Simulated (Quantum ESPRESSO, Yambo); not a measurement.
# BAs (F-43m): a self-consistent loop beyond G0W0, cycle by cycle, part 2 of 2

Wanted: G0W0 and self-consistent gaps of BAs (F-43m).

Quantum ESPRESSO 7.5 and Yambo 5.3.0; PBE and many-body steps on it, plane waves. Known limits of the many-body steps: not at the basis limit; no spin-orbit coupling; coarse k mesh.

So far. Step 4 (G0W0): The gap on the mesh goes from 1.45 eV to 1.98 eV, a correction of +0.53 eV. Step 5 (evGW0, cycle 1): Against G0W0 in Yambo (4×4×4 mesh, 126 bands, screening to 210.9 eV, Godby-Needs plasmon pole), the gap moves by +0.055 eV.

## 6. evGW0, cycle 2

Level of this step: evGW0 on PBE, plane waves, norm-conserving pseudopotentials (Yambo).

The corrected levels of the last cycle go back in.

The input, gw3.in:

```
HF_and_locXC
gw0
dyson
ppa
em1d
rim_cut
RandQpts= 1000000
RandGvec= 1 RL
EXXRLvcs= 100 Ry
VXCRLvcs= 400 Ry
Chimod= "HARTREE"
% BndsRnXp
 1 | 126 |
%
NGsBlkXp= 15.5 Ry
% LongDrXp
 1 | 1 | 1 |
%
% GbndRnge
 1 | 126 |
%
DysSolver= "n"
ExtendOut
PPAPntXp= 27.21138 eV
% QPkrange
 1 | 8 | 10 | 17 |
%
GfnQPdb= "E < ./gw2_fix/ndb.QP"
```

The run is started by

```
$ OMP_NUM_THREADS=1 mpirun -n 4 yambo -F gw3.in -J gw3,gw1_W -C gw3 > gw3.log
```

Output:

```text
 Yambo, version 5.3.0

 [02] CORE Variables Setup
 =========================

  [... cell, symmetries and grids as in the set-up ...]

  [02.05] Energies & Occupations
  ==============================

  [X] === General ===
  [X] Electronic Temperature                        :  0.000000  0.000000 [eV K]
  [X] Bosonic    Temperature                        :  0.000000  0.000000 [eV K]
  [X] Finite Temperature mode                       : no
  [X] El. density                                   :  0.95404E+24 [cm-3]
[...]
Sx RL components                                 :  3143

   QP @ state[ 1 ] K range                          :   1   8
   QP @ state[ 1 ] b range                          :  10  17
   GF energies kind                                 : Perdew, Burke & Ernzerhof(X)+Perdew, Burke & Ernzerhof(C)+ E < ./gw1/ndb.QP + @E Fit+ E < ./gw2_fix/
   GF WF`s kind                                     : Perdew, Burke & Ernzerhof(X)+Perdew, Burke & Ernzerhof(C)
   Xs energies kind                                 : Perdew, Burke & Ernzerhof(X)+Perdew, Burke & Ernzerhof(C)
   Xs WF`s kind                                     : Perdew, Burke & Ernzerhof(X)+Perdew, Burke & Ernzerhof(C)

 [13] Game Over & Game summary
```

Numbers from this step:

| Item | Value |
| --- | --- |
| quasiparticle gap on the mesh | 2.038 eV |
| gap of the density functional on the mesh | 1.451 eV |
| k of the valence top | 0, 0, 0 |
| k of the conduction bottom | 0, -0.5, -0.5 |
| least direct quasiparticle gap on the computed points | 4.228 eV |

Against the cycle before, the gap moves by +0.005 eV.

The program's own table gives 2.141 eV, which is too large where the input levels are shifted: this version takes Σc at the unshifted level E₀, yet steps from the shifted one. The value above is the Newton step from E₀, E₀ + Z(Σc + Σx − Vxc), rebuilt from the printed columns.

## 7. evGW, cycle 1

This step: evGW on PBE, plane waves, norm-conserving pseudopotentials.

gw4.in, as its differences from gw3.in of step 6:

```diff
@@ -27,2 +27,3 @@
 %
-GfnQPdb= "E < ./gw2_fix/ndb.QP"
+GfnQPdb= "E < ./gw1/ndb.QP"
+XfnQPdb= "E < ./gw1/ndb.QP"
```

The run is started by

```
$ OMP_NUM_THREADS=1 mpirun -n 4 yambo -F gw4.in -J gw4 -C gw4 > gw4.log
```

Output:

```text
 Yambo, version 5.3.0

 [02] CORE Variables Setup
 =========================

  [... cell, symmetries and grids as in the set-up ...]

  [02.05] Energies & Occupations
  ==============================

  [X] === General ===
  [X] Electronic Temperature                        :  0.000000  0.000000 [eV K]
  [X] Bosonic    Temperature                        :  0.000000  0.000000 [eV K]
  [X] Finite Temperature mode                       : no
  [X] El. density                                   :  0.95404E+24 [cm-3]
[...]
Sx RL components                                 :  3143

   QP @ state[ 1 ] K range                          :   1   8
   QP @ state[ 1 ] b range                          :  10  17
   GF energies kind                                 : Perdew, Burke & Ernzerhof(X)+Perdew, Burke & Ernzerhof(C)+ E < ./gw1/ndb.QP + @E Fit
   GF WF`s kind                                     : Perdew, Burke & Ernzerhof(X)+Perdew, Burke & Ernzerhof(C)
   Xs energies kind                                 : Perdew, Burke & Ernzerhof(X)+Perdew, Burke & Ernzerhof(C)
   Xs WF`s kind                                     : Perdew, Burke & Ernzerhof(X)+Perdew, Burke & Ernzerhof(C)

 [15] Game Over & Game summary
```

This step gave:

```
quasiparticle gap on the mesh                         : 2.110 eV
gap of the density functional on the mesh             : 1.451 eV
k of the valence top                                  : 0, 0, 0
k of the conduction bottom                            : 0, -0.5, -0.5
least direct quasiparticle gap on the computed points : 4.300 eV
```

Against G0W0 in Yambo (4×4×4 mesh, 126 bands, screening to 210.9 eV, Godby-Needs plasmon pole), the gap moves by +0.133 eV.

The program's own table gives 2.199 eV, which is too large where the input levels are shifted: this version takes Σc at the unshifted level E₀, yet steps from the shifted one. The value above is the Newton step from E₀, E₀ + Z(Σc + Σx − Vxc), rebuilt from the printed columns.

## 8. evGW, cycle 2

gw5.in, as its differences from gw4.in of step 7:

```diff
@@ -27,3 +27,3 @@
 %
-GfnQPdb= "E < ./gw1/ndb.QP"
-XfnQPdb= "E < ./gw1/ndb.QP"
+GfnQPdb= "E < ./gw4_fix/ndb.QP"
+XfnQPdb= "E < ./gw4_fix/ndb.QP"
```

The run is started by

```
$ OMP_NUM_THREADS=1 mpirun -n 4 yambo -F gw5.in -J gw5 -C gw5 > gw5.log
```

Output:

```text
 Yambo, version 5.3.0

 [02] CORE Variables Setup
 =========================

  [... cell, symmetries and grids as in the set-up ...]

  [02.05] Energies & Occupations
  ==============================

  [X] === General ===
  [X] Electronic Temperature                        :  0.000000  0.000000 [eV K]
  [X] Bosonic    Temperature                        :  0.000000  0.000000 [eV K]
  [X] Finite Temperature mode                       : no
  [X] El. density                                   :  0.95404E+24 [cm-3]
[...]
Sx RL components                                 :  3143

   QP @ state[ 1 ] K range                          :   1   8
   QP @ state[ 1 ] b range                          :  10  17
   GF energies kind                                 : Perdew, Burke & Ernzerhof(X)+Perdew, Burke & Ernzerhof(C)+ E < ./gw1/ndb.QP + @E Fit+ E < ./gw4_fix/
   GF WF`s kind                                     : Perdew, Burke & Ernzerhof(X)+Perdew, Burke & Ernzerhof(C)
   Xs energies kind                                 : Perdew, Burke & Ernzerhof(X)+Perdew, Burke & Ernzerhof(C)
   Xs WF`s kind                                     : Perdew, Burke & Ernzerhof(X)+Perdew, Burke & Ernzerhof(C)

 [15] Game Over & Game summary
```

This step gave:

```yaml
quasiparticle_gap_on_the_mesh: 2.143 eV
gap_of_the_density_functional_on_the_mesh: 1.451 eV
k_of_the_valence_top: 0, 0, 0
k_of_the_conduction_bottom: 0, -0.5, -0.5
least_direct_quasiparticle_gap_on_the_computed_points: 4.342 eV
```

Against the cycle before, the gap moves by +0.033 eV.

The program's own table gives 2.252 eV, which is too large where the input levels are shifted: this version takes Σc at the unshifted level E₀, yet steps from the shifted one. The value above is the Newton step from E₀, E₀ + Z(Σc + Σx − Vxc), rebuilt from the printed columns.

## 9. evGW, cycle 3

gw6.in, as its differences from gw5.in of step 8:

```diff
@@ -27,3 +27,3 @@
 %
-GfnQPdb= "E < ./gw4_fix/ndb.QP"
-XfnQPdb= "E < ./gw4_fix/ndb.QP"
+GfnQPdb= "E < ./gw5_fix/ndb.QP"
+XfnQPdb= "E < ./gw5_fix/ndb.QP"
```

The run is started by

```
$ OMP_NUM_THREADS=1 mpirun -n 4 yambo -F gw6.in -J gw6 -C gw6 > gw6.log
```

Output:

```text
 Yambo, version 5.3.0

 [02] CORE Variables Setup
 =========================

  [... cell, symmetries and grids as in the set-up ...]

  [02.05] Energies & Occupations
  ==============================

  [X] === General ===
  [X] Electronic Temperature                        :  0.000000  0.000000 [eV K]
  [X] Bosonic    Temperature                        :  0.000000  0.000000 [eV K]
  [X] Finite Temperature mode                       : no
  [X] El. density                                   :  0.95404E+24 [cm-3]
[...]
Sx RL components                                 :  3143

   QP @ state[ 1 ] K range                          :   1   8
   QP @ state[ 1 ] b range                          :  10  17
   GF energies kind                                 : Perdew, Burke & Ernzerhof(X)+Perdew, Burke & Ernzerhof(C)+ E < ./gw1/ndb.QP + @E Fit+ E < ./gw4_fix/
   GF WF`s kind                                     : Perdew, Burke & Ernzerhof(X)+Perdew, Burke & Ernzerhof(C)
   Xs energies kind                                 : Perdew, Burke & Ernzerhof(X)+Perdew, Burke & Ernzerhof(C)
   Xs WF`s kind                                     : Perdew, Burke & Ernzerhof(X)+Perdew, Burke & Ernzerhof(C)

 [15] Game Over & Game summary
```

This step gave:

* quasiparticle gap on the mesh: 2.152 eV
* gap of the density functional on the mesh: 1.451 eV
* k of the valence top: 0, 0, 0
* k of the conduction bottom: 0, -0.5, -0.5
* least direct quasiparticle gap on the computed points: 4.354 eV

Against the cycle before, the gap moves by +0.009 eV.

The program's own table gives 2.266 eV, which is too large where the input levels are shifted: this version takes Σc at the unshifted level E₀, yet steps from the shifted one. The value above is the Newton step from E₀, E₀ + Z(Σc + Σx − Vxc), rebuilt from the printed columns.

## 10. Side by side

```csv
run,mesh,bands,screening cutoff (eV),DFT gap (eV),gap on the mesh (eV),direct (eV)
G0W0,4×4×4,126,210.9,1.451,1.977,4.129
"evGW0, cycle 1",4×4×4,126,210.9,1.451,2.032,4.217
"evGW0, cycle 2",4×4×4,126,210.9,1.451,2.038,4.228
"evGW, cycle 1",4×4×4,126,210.9,1.451,2.110,4.300
"evGW, cycle 2",4×4×4,126,210.9,1.451,2.143,4.342
"evGW, cycle 3",4×4×4,126,210.9,1.451,2.152,4.354
```

## 11. Outcome

```
G0W0           : 1.977 eV
evGW0, cycle 1 : 2.032 eV
evGW0, cycle 2 : 2.038 eV
evGW, cycle 1  : 2.110 eV
evGW, cycle 2  : 2.143 eV
evGW, cycle 3  : 2.152 eV
known limits   : not at the basis limit; no spin-orbit coupling; coarse k mesh
```

In words: evGW0 ends at 2.04 eV, +0.06 eV from G0W0, after 2 cycles; the last moved the gap by 0.005 eV. evGW ends at 2.15 eV, +0.18 eV from G0W0, after 3 cycles; the last moved the gap by 0.009 eV. Against experiment, by evGW, cycle 3: the gap of 2.15 eV lies +0.13 eV from the measured 2.02 eV (indirect, 300 K, 2019); the direct gap of 4.35 eV lies +0.23 eV from the measured 4.12 eV (direct, 300 K, 2019); the gap of 2.15 eV lies +0.33 eV from the measured 1.82 eV (indirect, 300 K, 2019). An exciton line or allowed optical edge lies below the quasiparticle gap by the binding energy; a forbidden edge can push the onset above it. These are gaps on the mesh, at modest bands and cutoff. The calculation has static nuclei and no excitons; a measured gap holds zero-point and thermal motion, which mostly lowers it. Bands and cutoff are finite, so the gap is not at the basis limit. The miss can reach some tenths of an eV and take either sign; the mesh is an error of its own. A denser mesh or path gives a starting gap of 1.21 eV: the GW mesh misses a band edge, so its gaps are not the fundamental one. The 4×4×4 mesh is coarse for this cell, which bears on the long-range parts of exchange and screening. The many-body steps are scalar-relativistic: spin-orbit coupling is not in them.

[Paths, hosts, dates, memory and timing lines, banners, echoed tables and standing remarks are left out of the program output.]

[Logs are printed without paths, hosts, clocks, repeated set-up lines and the standing remarks that a program may print on its own settings, such as how far it seeks lower states.]

[Runs of the session that timed out or met a known fault of the program may be left out.]

[Hosts, paths, dates, database ids (printed as entryN), source tags and the programs' standing remarks are cut or masked in the printed files.]
